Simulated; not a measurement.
# Polarisability and absorbance of two-dimensional Y2CBr2 (model structure)

Aim: how much light one layer of Y2CBr2 (model structure) absorbs, and at which energies. The structure is a model built here, which may or may not match a known phase.

Main program and level: unnamed code; DFT, PBE, plane-wave PAW, default files, scalar-relativistic, independent-particle optical response without local fields.

### 1. Starting point

The cell holds 5 atoms: 2 Y, 2 Br and 1 C. Its edges and angles: a = 3.697 Å, b = 3.697 Å, c = 37.014 Å, α = 90.0°, β = 90.0°, γ = 120.0°. All I replaced by Br in a single layer of Y2CI2. Vacuum lies along c. The height across the vacuum is the one that the program set for its solve, not the one typed.

### 2. Relaxation

The structure was built or cut out here, so it is relaxed before any spectrum is computed.

This step: DFT, PBE, plane-wave PAW, default files, scalar-relativistic, relaxation.

Input file input.yaml:

```yaml
crystal:
  lattice:
    - [3.69749243, 0.0, 0.0]
    - [-1.84874622, 3.20212237, 0.0]
    - [0.0, 0.0, 22.92969458]
  atoms:
    - { symbol: "Y", position: [0.66666667, 0.33333333, 0.44555861] }
    - { symbol: "Y", position: [0.0, 0.0, 0.55444139] }
    - { symbol: Br, position: [0.0, 0.0, 0.35593327] }
    - { symbol: Br, position: [0.66666667, 0.33333333, 0.64406673] }
    - { symbol: C, position: [0.33333333, 0.66666667, 0.5] }
  periodic: [true, true, false]
kpoints:
  mp_grid: { grid: [8, 8, 1] }
scf:
  occupations: { method: fermi_dirac, width: 0.05 }
hamiltonian:
  xc: pbe
  pseudopotentials: { kind: paw }
output:
  forces: true
  stress: true
relax:
  f_tol: 0.02
  max_steps: 50
  cell: {}
```

Run with:

```
$ dft run input.yaml --threads 4 --pin off --max-ram 8192MiB --backend cpu --events-out ev --progress --plain --runs-dir out
```

Numbers of over 12 decimals in the logs are rounded to 6 here.

Output:

```text
Warning: crystal.periodic: the lattice vector that does not repeat stood 0.000° off the slab's normal, 22.930 Å along it as the deck builds it. The run solves the slab on a vector along the normal, 37.014 Å long, with every atom where it was (on the deck's vector they left 16.32 Å outside them, and the widest stretch free of ions among them is 2.06 Å). A fractional position that the run reports is one of the run's ce [...]
crystal.periodic: the lattice vector that does not repeat stood 0.000° off the slab's normal, 22.930 Å along it as the deck builds it. The run solves the slab on a vector along the normal, 37.014 Å long, with every atom where it was (on the deck's vector they left 16.32 Å outside them, and the widest stretch free of ions among them is 2.06 Å). A fractional position that the run reports is one of the run's cell, which [...]
Engine: dft, x86_64-unknown-linux-gnu
Pseudopotentials: kind: paw
Pseudopotential: Y, paw, valence charge 11, recommended cutoff 420 eV (normal), Y.paw
Pseudopotential: Br, paw, valence charge 7, recommended cutoff 420 eV (normal), Br.paw
Pseudopotential: C, paw, valence charge 4, recommended cutoff 420 eV (normal), C.paw
Functional definition: PBE
  parameter kappa = 0.804
  parameter beta = 0.066725
  exchange = pbe_x(kappa = kappa, mu = beta*pi^2/3)
  correlation = pbe_c(beta = beta)
Crystal: 5 atoms, lattice volume = 438.235 Å³
Basis set: ecut = 420 eV, 8583 PW (Γ), exchange–correlation on 50×50×500 points (8 copies of the dense FFT grid, shifted against one another)
Bands: 25, of which v1, the nominal top of the filled ones, is band 20 counted from 1 (19 counted from 0)
Symmetry: 12 space group operations
Space group: P-3m1 (ITA 164), of the structure as read, at distance tolerance 7.6e-5 Å
k-points: 10 of 64
Non-local potential: Y, projectors of the file, l = 0: 3, l = 1: 2, l = 2: 2, l = 3: 1
Non-local potential: Br, projectors of the file, l = 0: 2, l = 1: 2, l = 2: 2
Non-local potential: C, projectors of the file, l = 0: 2, l = 1: 2, l = 2: 1
PAW form: soft (Blöchl's): semilocal exchange-correlation on the pseudo side does not see the compensation charge
PAW one-centre angular grid: Y, 590 points (default); XC on 64 Gauss nodes
PAW one-centre angular grid: Br, 110 points (default); XC on 64 Gauss nodes
PAW one-centre angular grid: C, 110 points (default); XC on 64 Gauss nodes
Initial density: superposition of atomic densities (neutral atoms: chi_scale 0, normalization atom), corrected by the library's trained network
Initial wavefunctions: pseudopotential atomic-orbital guess
Functional: x = pbe(κ = 0.804, μ = 0.219515), c = pbe(β = 0.066725)
SCF iter   1: F=—  HF=-13521.043813 eV  |F-HF|=—  |Δ(HF+E_count)|=         —  Δρ=1.31e-3  dr2=2.20e-2  ethr=1.77e-3  ⟨swp⟩=13.0  Hψ=1907  notcnv=0
preconditioner: auto → Resta (q_TF=auto, 1.831 Å⁻¹)  ε∞=2.1  [insulator: Δε(μ)=0.997 eV  Ē_g=8.361 eV  σ=0.050 eV  W_gap=1.00  n_scr=20 (ndim 8)  ℏωp=8.7 eV  f_vac=0.722  D(μ)=0.00/eV (n_scr^D=0)  ε∞_Penn≈2.1  vacuum switching on, ρ_ref=5.1e-3 e/Å³]
SCF iter   2: F=—  HF=-13521.042144 eV  |F-HF|=—  |Δ(HF+E_count)|=   1.67e-3  Δρ=6.65e-4  dr2=3.64e-3  ethr=5.51e-5  ⟨swp⟩=3.6  Hψ=700  notcnv=0  defer=5
SCF iter   3: F=—  HF=-13521.042216 eV  |F-HF|=—  |Δ(HF+E_count)|=   7.17e-5  Δρ=3.30e-4  dr2=6.20e-4  ethr=9.10e-6  ⟨swp⟩=3.2  Hψ=470  notcnv=0  defer=5
SCF iter   4: F=—  HF=-13521.042687 eV  |F-HF|=—  |Δ(HF+E_count)|=   4.71e-4  Δρ=1.85e-4  dr2=2.09e-4  ethr=1.55e-6  ⟨swp⟩=3.0  Hψ=428  notcnv=0  defer=5
SCF iter   5: F=—  HF=-13521.042892 eV  |F-HF|=—  |Δ(HF+E_count)|=   2.05e-4  Δρ=5.08e-5  dr2=1.51e-5  ethr=5.22e-7  ⟨swp⟩=2.8  Hψ=404  notcnv=0  defer=5
SCF iter   6: F=—  HF=-13521.042855 eV  |F-HF|=—  |Δ(HF+E_count)|=   3.67e-5  Δρ=1.42e-5  dr2=1.10e-6  ethr=3.77e-8  ⟨swp⟩=3.2  Hψ=481  notcnv=0  defer=5
SCF iter   7: F=-13521.042856 eV  HF=-13521.042856 eV  |F-HF|=1.31e-8  |Δ(HF+E_count)|=   5.90e-7  Δρ=3.10e-6  dr2=7.16e-8  ethr=2.50e-10  ⟨swp⟩=5.4  Hψ=1518  notcnv=0
SCF 1 converged in 7 iterations: F = -13521.042856 eV  dr2 = 7.16e-8
  greatest PAW one-centre occupation: 0.993 electrons in one spin orbital (limit 2), on the Y atom at site 1 (counted from 0), in its partial waves of l = 0
relax step   1: F+E_penalty+E_count = -13521.04285575 eV  Δ(F+E_penalty+E_count) = +0.000e0 eV  max|allowed force component| = 2.194e0 eV/Å  Δτ_max = 0.0000 Å  P = +3.705 N/m  Ω = 438.235 Å³  fix = [c, alpha, beta]  reactions: c +0.000 N/m  (7 SCF iters, dr2 threshold 1.00e-7 eV, accepted)
Crystal: 5 atoms, lattice volume = 443.577 Å³
Basis set: ecut = 420 eV, 8703 PW (Γ), exchange–correlation on 50×50×500 points (8 copies of the dense FFT grid, shifted against one another)
Initial density: handed on by an earlier stage of this run
Initial wavefunctions: those handed on with the density
iter 1 solved again at ethr=1.01e-3 eV; its pass at ethr=3.10e-3 eV (dr2=4.05e-1 eV) is discarded
SCF iter   1: F=—  HF=-13521.156460 eV  |F-HF|=—  |Δ(HF+E_count)|=         —  Δρ=7.63e-3  dr2=4.25e-1  ethr=1.01e-3  ⟨swp⟩=1.9  Hψ=2246  notcnv=0
preconditioner: auto → LDOS  [insulator: Δε(μ)=0.301 eV  Ē_g=8.536 eV  σ=0.050 eV  W_gap=0.91  n_scr=20 (ndim 8)  ℏωp=8.6 eV  f_vac=0.720  D(μ)=0.19/eV (n_scr^D=2)  ε∞_Penn≈2.0  β→1.0]
SCF iter   2: F=—  HF=-13521.221211 eV  |F-HF|=—  |Δ(HF+E_count)|=   6.48e-2  Δρ=6.20e-3  dr2=6.27e-1  ethr=1.01e-3  ⟨swp⟩=5.2  Hψ=656  notcnv=0  defer=2
preconditioner: auto → Resta (q_TF=auto, 1.827 Å⁻¹)  ε∞=1.9  [insulator: Δε(μ)=0.606 eV  Ē_g=8.972 eV  σ=0.050 eV  W_gap=1.00  n_scr=20 (ndim 8)  ℏωp=8.6 eV  f_vac=0.721  D(μ)=0.01/eV (n_scr^D=0)  ε∞_Penn≈1.9  vacuum switching on, ρ_ref=5.8e-3 e/Å³  β→0.5]
SCF iter   3: F=—  HF=-13521.072288 eV  |F-HF|=—  |Δ(HF+E_count)|=   1.49e-1  Δρ=1.55e-3  dr2=1.28e-2  ethr=1.01e-3  ⟨swp⟩=4.1  Hψ=610  notcnv=0  defer=5
SCF iter   4: F=—  HF=-13521.072018 eV  |F-HF|=—  |Δ(HF+E_count)|=   2.70e-4  Δρ=1.09e-3  dr2=7.02e-3  ethr=3.20e-5  ⟨swp⟩=3.3  Hψ=540  notcnv=0  defer=5
SCF iter   5: F=—  HF=-13521.071495 eV  |F-HF|=—  |Δ(HF+E_count)|=   5.23e-4  Δρ=2.31e-4  dr2=2.26e-4  ethr=1.76e-5  ⟨swp⟩=2.5  Hψ=359  notcnv=0  defer=5
SCF iter   6: F=—  HF=-13521.071514 eV  |F-HF|=—  |Δ(HF+E_count)|=   1.91e-5  Δρ=5.87e-5  dr2=2.96e-5  ethr=5.64e-7  ⟨swp⟩=3.4  Hψ=548  notcnv=0  defer=5
SCF iter   7: F=-13521.071515 eV  HF=-13521.071515 eV  |F-HF|=2.84e-8  |Δ(HF+E_count)|=   8.85e-7  Δρ=1.02e-5  dr2=4.49e-7  ethr=1.25e-9  ⟨swp⟩=6.1  Hψ=1521  notcnv=0
SCF 2 converged in 7 iterations: F = -13521.071515 eV  dr2 = 4.49e-7
[...]
iter 1 solved again at ethr=1.71e-4 eV; its pass at ethr=3.10e-3 eV (dr2=6.84e-2 eV) is discarded
SCF iter   1: F=—  HF=-13521.293179 eV  |F-HF|=—  |Δ(HF+E_count)|=         —  Δρ=3.14e-3  dr2=6.47e-2  ethr=1.71e-4  ⟨swp⟩=2.1  Hψ=2138  notcnv=0
preconditioner: auto → Resta (q_TF=auto, 1.818 Å⁻¹)  ε∞=2.0  [insulator: Δε(μ)=0.952 eV  Ē_g=8.681 eV  σ=0.050 eV  W_gap=1.00  n_scr=20 (ndim 8)  ℏωp=8.5 eV  f_vac=0.727  D(μ)=0.00/eV (n_scr^D=0)  ε∞_Penn≈2.0  vacuum switching on, ρ_ref=5.5e-3 e/Å³]
SCF iter   2: F=—  HF=-13521.283708 eV  |F-HF|=—  |Δ(HF+E_count)|=   9.47e-3  Δρ=1.64e-3  dr2=1.15e-2  ethr=1.62e-4  ⟨swp⟩=2.5  Hψ=406  notcnv=0
SCF iter   3: F=—  HF=-13521.282958 eV  |F-HF|=—  |Δ(HF+E_count)|=   7.50e-4  Δρ=9.07e-4  dr2=3.15e-3  ethr=2.87e-5  ⟨swp⟩=3.7  Hψ=461  notcnv=0
SCF iter   4: F=—  HF=-13521.283296 eV  |F-HF|=—  |Δ(HF+E_count)|=   3.38e-4  Δρ=3.64e-4  dr2=1.32e-3  ethr=7.87e-6  ⟨swp⟩=2.5  Hψ=420  notcnv=0
SCF iter   5: F=—  HF=-13521.283099 eV  |F-HF|=—  |Δ(HF+E_count)|=   1.97e-4  Δρ=9.80e-5  dr2=2.94e-5  ethr=3.29e-6  ⟨swp⟩=2.7  Hψ=417  notcnv=0
SCF iter   6: F=—  HF=-13521.283074 eV  |F-HF|=—  |Δ(HF+E_count)|=   2.49e-5  Δρ=2.67e-5  dr2=1.73e-6  ethr=7.36e-8  ⟨swp⟩=3.4  Hψ=590  notcnv=0
SCF iter   7: F=-13521.283075 eV  HF=-13521.283075 eV  |F-HF|=7.07e-9  |Δ(HF+E_count)|=   7.37e-7  Δρ=4.15e-6  dr2=5.02e-8  ethr=1.25e-9  ⟨swp⟩=7.1  Hψ=1225  notcnv=0
SCF 3 converged in 7 iterations: F = -13521.283075 eV  dr2 = 5.02e-8
relax step   3: F+E_penalty+E_count = -13521.28307487 eV  Δ(F+E_penalty+E_count) = -2.116e-1 eV  max|allowed force component| = 2.191e-1 eV/Å  Δτ_max = 0.1166 Å  P = +0.218 N/m  Ω = 456.745 Å³  energy of the carried Pulay correction = -1.438e-3 eV  fix = [c, alpha, beta]  reactions: c +0.000 N/m  (7 SCF iters, dr2 threshold 5.00e-7 eV, accepted)
[...]
relax step   4: F+E_penalty+E_count = -13521.29144637 eV  Δ(F+E_penalty+E_count) = -8.372e-3 eV  max|allowed force component| = 2.771e-2 eV/Å  Δτ_max = 0.0472 Å  P = +0.334 N/m  Ω = 453.140 Å³  energy of the carried Pulay correction = -1.163e-3 eV  fix = [c, alpha, beta]  reactions: c +0.000 N/m  (6 SCF iters, dr2 threshold 5.00e-7 eV, accepted)
[...]
relax step   5: F+E_penalty+E_count = -13521.29170208 eV  Δ(F+E_penalty+E_count) = -2.557e-4 eV  max|allowed force component| = 1.141e-2 eV/Å  Δτ_max = 0.0013 Å  P = -0.140 N/m  Ω = 455.715 Å³  energy of the carried Pulay correction = -1.360e-3 eV  fix = [c, alpha, beta]  reactions: c -0.000 N/m  (7 SCF iters, dr2 threshold 1.01e-7 eV, accepted)
[...]
relax step   6: F+E_penalty+E_count = -13521.29184388 eV  Δ(F+E_penalty+E_count) = -1.418e-4 eV  max|allowed force component| = 2.755e-4 eV/Å  Δτ_max = 0.0012 Å  P = -0.007 N/m  Ω = 455.075 Å³  energy of the carried Pulay correction = -1.311e-3 eV  fix = [c, alpha, beta]  reactions: c -0.000 N/m  (5 SCF iters, dr2 threshold 1.79e-8 eV, accepted)
Basis set: ecut = 420 eV, 8931 PW (Γ), exchange–correlation on 54×54×500 points (8 copies of the dense FFT grid, shifted against one another)
Initial wavefunctions: pseudopotential atomic-orbital guess (no wavefunctions were taken with the density)
iter 1 solved again at ethr=2.87e-7 eV; its pass at ethr=3.10e-3 eV (dr2=1.15e-4 eV) is discarded
SCF iter   1: F=—  HF=-13521.293423 eV  |F-HF|=—  |Δ(HF+E_count)|=         —  Δρ=3.79e-5  dr2=1.41e-6  ethr=2.87e-7  ⟨swp⟩=5.7  Hψ=2956  notcnv=0
preconditioner: auto → Resta (q_TF=auto, 1.819 Å⁻¹)  ε∞=2.0  [insulator: Δε(μ)=0.899 eV  Ē_g=8.528 eV  σ=0.050 eV  W_gap=1.00  n_scr=20 (ndim 8)  ℏωp=8.5 eV  f_vac=0.723  D(μ)=0.00/eV (n_scr^D=0)  ε∞_Penn≈2.0  vacuum switching on, ρ_ref=5.3e-3 e/Å³]
SCF iter   2: F=—  HF=-13521.293393 eV  |F-HF|=—  |Δ(HF+E_count)|=   3.07e-5  Δρ=1.96e-5  dr2=6.24e-7  ethr=3.52e-9  ⟨swp⟩=3.4  Hψ=591  notcnv=0
SCF iter   3: F=—  HF=-13521.293399 eV  |F-HF|=—  |Δ(HF+E_count)|=   6.74e-6  Δρ=1.16e-5  dr2=1.31e-7  ethr=1.56e-9  ⟨swp⟩=2.5  Hψ=364  notcnv=0
SCF iter   4: F=—  HF=-13521.293404 eV  |F-HF|=—  |Δ(HF+E_count)|=   4.39e-6  Δρ=4.43e-6  dr2=1.95e-8  ethr=3.27e-10  ⟨swp⟩=3.0  Hψ=437  notcnv=0
SCF iter   5: F=—  HF=-13521.293405 eV  |F-HF|=—  |Δ(HF+E_count)|=   1.31e-6  Δρ=1.07e-6  dr2=1.24e-9  ethr=4.87e-11  ⟨swp⟩=3.1  Hψ=461  notcnv=0
SCF iter   6: F=—  HF=-13521.293405 eV  |F-HF|=—  |Δ(HF+E_count)|=   1.34e-7  Δρ=1.25e-7  dr2=4.46e-11  ethr=3.09e-12  ⟨swp⟩=3.1  Hψ=524  notcnv=0
SCF iter   7: F=-13521.293405 eV  HF=-13521.293405 eV  |F-HF|=6.00e-11  |Δ(HF+E_count)|=   5.52e-9  Δρ=2.65e-8  dr2=3.74e-12  ethr=1.00e-12  ⟨swp⟩=9.2  Hψ=1665  notcnv=0
SCF 7 converged in 7 iterations: F = -13521.293405 eV  dr2 = 3.74e-12
relax step   7: F+E_penalty+E_count = -13521.29340508 eV  Δ(F+E_penalty+E_count) = -1.561e-3 eV  max|allowed force component| = 2.611e-4 eV/Å  Δτ_max = 0.0000 Å  P = +0.012 N/m  Ω = 455.075 Å³  fix = [c, alpha, beta]  reactions: c +0.000 N/m  stress off target by 1.16e-2 N/m on what of the cell is left free  SCF on the basis re-selected at this cell (its energy is not comparable with the rows above)  (7 SCF iters)
basis re-selected at this cell: Δ(F+E_penalty+E_count) = -1.561e-3 eV, ΔP = +0.018 N/m vs the last step (what re-selecting the basis moved, of the pressure what is left beyond the Pulay correction that the steps carried, after the strain that the cell walked since its last selection, with what the two solves' SCF thresholds leave and, on support functions, any second-order correction that the steps lacked; it is no measure of the basis error at this ecutwfc). The dense FFT grid was sized anew with the basis: this SCF ran on 27×27×250 points, the steps before it on 25×25×250, so part of this shift can come from that change (see relax.cell in the input reference). [rest of the remark cut]
SCF converged after 7 iterations
Free energy (F): -13521.293405 eV
Harris-Foulkes:  -13521.293405 eV  (|F-HF|=6.00e-11)
Internal energy: -13521.293386 eV  (E = F + TS)
E sigma→0 (E₀):  -13521.293396 eV
Entropy (-TS):   -0.000019 eV (-0.004 meV/atom)
Fermi energy:    -5.196884 eV
--- Per-component energies (eV) ---
  E_band       = -761.221849
  E_kinetic    = 964.076412
  E_local      = -80282.671987  (includes V_loc(G=0)·N_el)
  E_nonlocal   = 266.241910
  E_hartree    = 39546.803082
  E_xc         = -925.592217
  E_vxc        = -667.279489  (∫ρ·V_xc dr)
  E_paw        = -10242.363078  (= ΣΔE_a)
  E_vpaw       = -135.194731  (= ΣTr[D̂ρ^β])
  E_aug_tail   = 0.000012  (compensation charges beyond the density's cutoff)
  E_ewald      = 37152.212480
  E_smearing   = -0.000019  (= −TS)
  E_closure    = 0.000000  (closes the sum)
  Σ components = -13521.293405   (vs F -13521.293405, Δ=0.00e0)
--- Forces (eV/Å), atoms counted from 1 ---
  atom   1  Y      0.00000000     0.00000000     0.00012501
  atom   2  Y     -0.00000000    -0.00000000    -0.00012501
  atom   3  Br    -0.00000000    -0.00000000    -0.00026111
  atom   4  Br     0.00000000     0.00000000     0.00026111
  atom   5  C      0.00000000     0.00000000     0.00000000
  max |Σ_I F_I| component: 1.39e-17 eV/Å
--- 2D stress c σ (N/m, compression-positive) ---
        0.011634       0.000000      -0.000000
        0.000000       0.011634      -0.000000
       -0.000000      -0.000000       0.000000
  P = ½ c Tr σ = 0.0116 N/m
--- Relaxed structure (6 steps of the walk, 6 accepted, 1 SCFs on fresh bases) ---
  F+E_penalty+E_count = -13521.29340508 eV   max|allowed force component| = 2.611e-4 eV/Å   (the final SCF, on the basis selected at the relaxed cell)
  cell:  # Å, volume = 455.0746 Å³
    - [3.767864, 2.941692376643164e-9, 0]
    - [-1.883932, 3.263066, 0]
    - [0, 0, 37.013624]
  atoms:
    - { symbol: Y, position: [0.666667, 0.333333, 0.273722] }
    - { symbol: Y, position: [-1.9122340950870805e-17, -5.082720961301639e-17, 0.345771] }
    - { symbol: Br, position: [-1.9396780758557074e-17, -5.137608922784559e-17, 0.221514] }
    - { symbol: Br, position: [0.666667, 0.333333, 0.397980] }
    - { symbol: C, position: [0.333333, 0.666667, 0.309747] }
```

The job ended after 18 s (4 threads of AMD EPYC 7R43, shared host; peak memory 0.85 GiB).

With the open boundary the program solves in a cell lengthened to 37.0 Å along the normal; volumes below are of that cell.

The steps of the relaxation:

```
step  energy less that of the first step (eV)  largest force component (eV/Å)  volume (Å³)
   1                                   0.0000                          2.1943       438.23
   2                                  -0.0287                          2.0067       443.58
   3                                  -0.2402                          0.2191       456.75
   4                                  -0.2486                          0.0277       453.14
   5                                  -0.2488                          0.0114       455.71
   6                                  -0.2490                          0.0003       455.07
  7*                                  -0.2505                          0.0003       455.07
```

Relaxation steps marked * repeat the geometry before them on a plane-wave basis chosen anew for their cell, so energy and pressure can jump there.

Forces are held to the 12 operations that the run works with; a distortion that breaks them can't arise in this run.

```
cell as run  before  after  change
      a (Å)   3.697  3.768  +1.9 %
      b (Å)   3.697  3.768  +1.9 %
```

The atoms that moved most (Å, along periodic axes as changes of fractional coordinates times the final cell, across vacuum about the mean position):

```
atom     dx     dy      dz  length
  Y1  0.000  0.000  -0.085   0.085
  Y2  0.000  0.000   0.085   0.085
 Br3  0.000  0.000   0.038   0.038
 Br4  0.000  0.000  -0.038   0.038
```

Final coordinates:

```cif
data_structure
_symmetry_space_group_name_H-M 'P 1'
_symmetry_Int_Tables_number 1
_cell_length_a 3.7679
_cell_length_b 3.7679
_cell_length_c 37.0136
_cell_angle_alpha 90.000
_cell_angle_beta 90.000
_cell_angle_gamma 120.000
_cell_volume 455.07
loop_
_atom_site_label
_atom_site_type_symbol
_atom_site_fract_x
_atom_site_fract_y
_atom_site_fract_z
_atom_site_occupancy
Y1 Y 0.66667 0.33333 0.27372 1
Y2 Y 0.00000 0.00000 0.34577 1
Br3 Br 0.00000 0.00000 0.22151 1
Br4 Br 0.66667 0.33333 0.39798 1
C5 C 0.33333 0.66667 0.30975 1
```

The relaxation ends with a largest force component of 2.6e-4 eV/Å.

[end of part 1 of 3]

[Logs are printed without paths, hosts, clocks, repeated set-up lines and the standing remarks that a program may print on its own settings, such as how far it seeks lower states.]

[Hosts, paths, dates, database ids (printed as entryN), source tags and the programs' standing remarks are cut or masked in the printed files.]
